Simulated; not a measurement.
# V_S (site 2) (0) in a 56-atom cell of SrAl2S4 (Cccm), part 2 of 2

How does the lattice of SrAl2S4 (Cccm) respond to V_S (site 2) at charge 0, and which states lie at the filling edge? The model is a cell of 56 host atoms with 1 S taken out.

Plane-wave PAW DFT, PBEsol; relaxation and single points of a defect supercell.

So far: Starting point; Geometry, PBEsol.

## (3) Single point

Level of this step: plane-wave PAW DFT, PBEsol; single point of a neutral defect supercell on the structure relaxed with PBEsol.

Defect states can disperse in a cell of this size, so the energy is taken again at a 2×2×2 shifted mesh, on the relaxed structure. This run also reports how far each state near the gap is spread.

The sampling is now a 2×2×2 shifted mesh.

File q0.point/input.yaml:

```yaml
crystal:
  checkpoint: "../q0.relax.run"
  host: checkpoint
basis:
  ecutwfc: 420
  xc_grid: 2
hamiltonian:
  xc: pbesol
kpoints:
  mp_grid: { grid: [2, 2, 2], shift: [0.5, 0.5, 0.5] }
scf:
  occupations: { method: fermi_dirac, width: 0.01 }
  max_iter: 60
output:
  forces: true
  eigenvalues: true
  charged_corrections:
    epsilon: [5.15, 4.65, 4.64]
    static_epsilon: [9.32, 8.46, 7.92]
    defect_position: [0.419435, 0.419435, 0.830565]
  eigenstates: { localisation: true }
  populations: true
  band_densities: [{ bands: [v1, v1] }, { bands: [c1, c1] }]
  write_density: true
  write_potential: true
  volumetric_format: npy
checkpoint:
  read: "../q0.relax.run"
  write: "../q0.point.run"
  compress: false
  write_wavefunctions: false
  write_every: 100000
```

Launch:

```sh
$ dft run input.yaml --threads 4 --pin off --max-ram 6594MiB --backend cpu --events-out ev --progress --plain --runs-dir out
```

Numbers of over 12 decimals in the logs are rounded to 6 here.

What it wrote:

```text
[...]
crystal.checkpoint: the structure is that of <dir>, a `relax` run, at its step 6: its result, under pbesol at a charge of 0 e; 55 atoms read, 0 with a starting moment; crystal.structure_sha256 for this input is
[...]
Crystal: 55 atoms, lattice volume = 1277.713 Å³
Basis set: ecut = 420 eV, 24919 PW (Γ), exchange–correlation on 200×162×160 points (8 copies of the dense FFT grid, shifted against one another)
Bands: 212, of which v1, the nominal top of the filled ones, is band 157 counted from 1 (156 counted from 0)
Symmetry: 1 space group operations
[...]
k-points: 4 of 8 (time reversal used)
[...]
SCF iter   7: F=-63841.322483 eV  HF=-63841.322483 eV  |F-HF|=1.69e-8  |Δ(HF+E_count)|=   1.80e-7  Δρ=6.49e-7  dr2=1.39e-8  ethr=3.18e-11  ⟨swp⟩=16.2  Hψ=7207  notcnv=0
SCF 1 converged in 7 iterations: F = -63841.322483 eV  dr2 = 1.39e-8
[...]
SCF converged after 7 iterations
Free energy (F): -63841.322483 eV
[...]
Internal energy: -63841.322483 eV  (E = F + TS)
E sigma→0 (E₀):  -63841.322483 eV
Fermi energy:    6.575300 eV
[...]
--- Forces (eV/Å), atoms counted from 1 ---
  atom   1  Sr    -0.00704844     0.00042938    -0.00999814
  atom   2  Sr     0.00455355    -0.00428548    -0.00416433
  [... 3 atoms left out ...]
  atom   6  Sr    -0.00363924     0.00426343    -0.01473948
  [... 1 atom left out ...]
  atom   8  Sr     0.00055074    -0.00118211    -0.01533025
  [... 3 atoms left out ...]
  atom  12  Al     0.02688010     0.00849959    -0.00807358
  [... 1 atom left out ...]
  atom  14  Al    -0.02641863    -0.01467095    -0.00896090
  [... 10 atoms left out ...]
  atom  25  S     -0.00089582     0.02525926     0.00870038
  [... 2 atoms left out ...]
  atom  28  S     -0.04073447     0.02078698     0.00312539
  [... 1 atom left out ...]
  atom  30  S      0.03665544    -0.02655517     0.00549601
  [... 17 atoms left out ...]
  atom  48  S     -0.00039424     0.00094460     0.01764036
  atom  49  S     -0.03880243    -0.00132449    -0.01245861
  [... 2 atoms left out ...]
  atom  52  S      0.03895093     0.00105447    -0.00745327
  [... 3 atoms left out ...]
  max |Σ_I F_I| component: 8.14e-7 eV/Å
--- Band table (eV) ---
[...]
[... further k-points left out ...]
--- Löwdin populations: 55 sites ---
  site symbol       q [e]
     0     Sr      8.3247
     1     Sr      8.3258
  [... 3 atoms left out ...]
     5     Sr      8.3163
  [... 1 atom left out ...]
     7     Sr      8.3164
  [... 3 atoms left out ...]
    11     Al      2.7390
  [... 1 atom left out ...]
    13     Al      2.7390
  [... 10 atoms left out ...]
    24      S      6.5703
  [... 2 atoms left out ...]
    27      S      6.5795
  [... 1 atom left out ...]
    29      S      6.5799
  [... 17 atoms left out ...]
    47      S      6.5955
    48      S      6.5736
  [... 2 atoms left out ...]
    51      S      6.5735
  [... 3 atoms left out ...]
  spilling = 0.012414 (of n_electrons = 314.000000)
--- Band densities, each state counted as filled ---
  window                                       electrons  max residual (eV)  cut levels
  bands: [v1, v1]                               2.000000             3.2e-9           0
  bands: [c1, c1]                               2.000000             4.2e-4           0
```

It took 66 s on 4 threads of Arm Neoverse V2, shared host; peak memory 4.7 GiB.

In the SCF lines HF is the Harris–Foulkes energy and dr2 the Hartree energy of the density residual, in eV; the loop may stop once dr2 is under the threshold and the program's other checks hold. Hψ counts applications of the Hamiltonian.

Under PBEsol at a 2×2×2 shifted mesh the largest force component on this structure is 0.05 eV/Å.

From eigenstates.tsv, first k-point; energies on the run's zero. The participation number counts the atoms that a state is spread over, of 55; bands count from 0.

```
spin  band  energy (eV)  occupation  participation  largest share on  share
both   151        4.006        2.00           23.5               S54   0.12
both   152        4.067        2.00           28.1               S54   0.10
both   153        4.118        2.00           24.8               S44   0.06
both   154        4.145        2.00           24.5               S39   0.06
both   155        4.187        2.00           21.9               S48   0.09
both   156        5.274        2.00            6.3              Al12   0.25
both   157        7.870        0.00           10.4              Al14   0.21
both   158        8.207        0.00           28.3              Al14   0.09
both   159        8.314        0.00           38.9               Sr8   0.06
both   160        8.346        0.00           40.1              Al19   0.05
both   161        8.387        0.00           41.5               Sr8   0.05
```

Under PBEsol at the first k-point of a 2×2×2 shifted mesh, the highest filled state is spread over 6 of 55 atoms, and the lowest empty one, 2.60 eV above it, is spread over 10 of 55 atoms.

Valence electrons by atom (Löwdin), nearest atoms first, with the excess over far atoms of the same element, which can also hold differences between inequivalent host sites (the log counts sites from 0):

```
atom  distance from the centre (Å)  electrons  excess
Al14                          2.10      2.739   0.287
Al12                          2.10      2.739   0.287
 Sr6                          3.18      8.316  -0.008
 Sr8                          3.18      8.316  -0.008
 S49                          3.42      6.574   0.004
 S52                          3.42      6.574   0.004
 S48                          3.55      6.595   0.026
 S30                          3.66      6.580   0.011
```

Smooth density of the highest filled band in the ac plane at fractional y = 0.417, through the centre, with atoms of Sr and Al and S within 0.45 Å of it.

Ten even steps from '0' (0.00 Å⁻³) to '9' (0.15 Å⁻³), each cell a mean:
```
00000000000000000000000000000000000000000
00000000000000011111000000000000000000000
00000000000000012232110000000000000000000
00000000000000012345421000000000000000000
00000000000000011357753100000000000000000
00000000000000001247996300000000000000000
00000000000000000125897410000000000000000
00000000000000000012464100000000000000000
00000000000000000000122000000000000000000
00000000000000000000000000000000000000000
00000000000000000000000000000000000000000
00000000000000000000000000000000000000000
00000000000000000000000000000000000000000
00000000000000000000000000000000000000000
00000000000000000000000000000000000000000
00000000000000000000000000000000000000000
00000000000000000000000000000000000000000
00000000000000000000000000000000000000000
00000000000000000000000000000000000000000
00000000000000000000000000000000000000000
00000000000000000000000000000000000000000
00000000000000000000000000000000000000000
00000000000000000000000000000000000000000
00000000000000000000000000000000000000000
```
Columns run along a (14.7 Å), rows up along c (11.9 Å). Atoms in or near the plane, at fractional coordinates: Sr at (0.87, 0.13), Sr at (0.87, 0.63), Al at (0.62, 0.12), Al at (0.60, 0.64), Al at (0.13, 0.13), Al at (0.13, 0.63), S at (0.92, 0.33), S at (0.92, 0.83), S at (0.42, 0.33).

Smooth density of the lowest empty band in the ac plane at fractional y = 0.417, through the centre, with atoms of Sr and Al and S within 0.45 Å of it.

Values in Å⁻³, 13 rows by 16 columns, each cell a mean:
```
0.000 0.001 0.001 0.000 0.001 0.005 0.010 0.010 0.003 0.001 0.000 0.000 0.000 0.000 0.000 0.001
0.000 0.000 0.001 0.000 0.000 0.001 0.004 0.009 0.007 0.002 0.001 0.000 0.000 0.000 0.000 0.000
0.000 0.000 0.000 0.000 0.001 0.001 0.003 0.006 0.004 0.001 0.000 0.000 0.000 0.000 0.000 0.000
0.000 0.000 0.000 0.000 0.001 0.002 0.008 0.038 0.046 0.008 0.001 0.000 0.001 0.001 0.000 0.000
0.000 0.000 0.000 0.000 0.000 0.001 0.004 0.024 0.068 0.019 0.005 0.000 0.001 0.001 0.000 0.000
0.000 0.000 0.001 0.000 0.000 0.000 0.001 0.002 0.015 0.017 0.005 0.000 0.001 0.001 0.001 0.000
0.000 0.000 0.000 0.000 0.000 0.000 0.000 0.000 0.001 0.007 0.003 0.000 0.001 0.001 0.000 0.000
0.000 0.000 0.000 0.000 0.000 0.000 0.000 0.000 0.001 0.006 0.006 0.001 0.000 0.000 0.001 0.000
0.000 0.000 0.000 0.000 0.000 0.000 0.000 0.000 0.000 0.000 0.001 0.001 0.000 0.000 0.001 0.001
0.001 0.000 0.000 0.000 0.000 0.000 0.000 0.000 0.000 0.001 0.001 0.002 0.001 0.000 0.000 0.001
0.001 0.001 0.001 0.000 0.000 0.000 0.000 0.000 0.000 0.000 0.001 0.001 0.001 0.002 0.000 0.000
0.000 0.001 0.001 0.000 0.001 0.001 0.001 0.000 0.000 0.000 0.000 0.000 0.000 0.001 0.004 0.001
0.000 0.000 0.000 0.000 0.002 0.004 0.005 0.002 0.000 0.000 0.000 0.000 0.000 0.000 0.003 0.002
```
Columns run along a (14.7 Å), rows up along c (11.9 Å). Atoms in or near the plane, at fractional coordinates: Sr at (0.87, 0.13), Sr at (0.87, 0.63), Al at (0.62, 0.12), Al at (0.60, 0.64), Al at (0.13, 0.13), Al at (0.13, 0.63), S at (0.92, 0.33), S at (0.92, 0.83), S at (0.42, 0.33).

Valence density in the ac plane at fractional y = 0.417, through the centre, with atoms of Sr and Al and S within 0.45 Å of it. It is the smooth field of the valence electrons, not physical close to the nuclei.

Ten even steps from '0' (0.0 e/Å³) to '9' (2.7 e/Å³), each cell a mean:
```
00123210000000000000000111100000000000000
00023331000000000000000112210000001221000
00001222100000000000000001110000002333310
00000011000000000000000000010000001331231
10000000000000000000000000000000000133233
21000000000000000000000000000000000012333
11000000000000000000000000000001232100111
00000000000000000000000000000001488520000
00000000000000000000000000000000279972000
00000000000000000000000000000000026984100
00111000000000000000000010000000001343100
01121100000000000000000111000000000000000
00123210000000000000000122100000000000000
00123321000001121100000122210000001221000
00001221000001233320000001211000001343310
00000011000000242132100000010000001331231
10000000000000023233200000000000000133233
21000000000000001333210000000000000012333
11000000000000000011211000000001232100112
00000000000000000000010000000001478620000
00000000000000000000000000000000269972000
00000000000000000000000000000000026884100
00011000000000000000000000000000001232100
00122100000000000000000111000000000000000
```
Columns run along a (14.7 Å), rows up along c (11.9 Å). Atoms in or near the plane, at fractional coordinates: Sr at (0.87, 0.13), Sr at (0.87, 0.63), Al at (0.62, 0.12), Al at (0.60, 0.64), Al at (0.13, 0.13), Al at (0.13, 0.63), S at (0.92, 0.33), S at (0.92, 0.83), S at (0.42, 0.33).

From the caveats of place-levels on the PBEsol run of this state at a 2×2×2 shifted mesh, each cut to its opening words:

- charge 0: its displacements don't fall off away from the defect: farther atoms stand 0.018 Å off the host's places

## (4) Outcome

```yaml
charge: 0
total_moment: none, the run has no spin polarisation
energy_gained_in_the_first_finished_relaxation_of_this_state_as_set_up: 1.51 eV, from the randomly displaced start
largest_displacement_from_the_ideal_sites: 0.18 Å
atoms_nearest_to_the_centre: Al 2.10, Al 2.10, Sr 3.18, Sr 3.18, S 3.42, S 3.42 Å
highest_filled_state_at_the_first_k_point: spread over 6 of 55 atoms
lowest_empty_state_at_the_first_k_point: 2.60 eV above it, spread over 10 of 55 atoms
```

In words: At charge 0 the cell relaxes by 1.51 eV from its start (a figure that depends in part on that start) in its first finished relaxation; after the last one (PBEsol) atoms stand up to 0.18 Å from the ideal sites; at the first k-point the highest filled state is spread over 6 of 55 atoms and the lowest empty one lies 2.60 eV above it. place-levels (PBEsol) holds charge 0 at 0 μB, and puts (+1/0) at 1.08 eV (no change of the lowest state) and (0/−1) at 3.46 eV above the valence top, with a gap of 3.80 eV. The energy fell by 1.513 eV from the randomly displaced start; against the sites as typed, Al14 ends farthest off, by 0.18 Å, once the mean shift is taken out. What this leaves open: PBEsol makes the gap too small and tends to spread out bound carriers.

[Logs are printed without paths, hosts, clocks, repeated set-up lines and the standing remarks that a program may print on its own settings, such as how far it seeks lower states.]

[Hosts, paths, dates, database ids (printed as entryN), source tags and the programs' standing remarks are cut or masked in the printed files.]

[A defect's name tells the site on which it was built; relaxed atoms can leave that site.]

[For some hosts the program warned that the k-mesh of the response run may be too coarse for force constants and the static dielectric constant; such warnings are not shown here.]
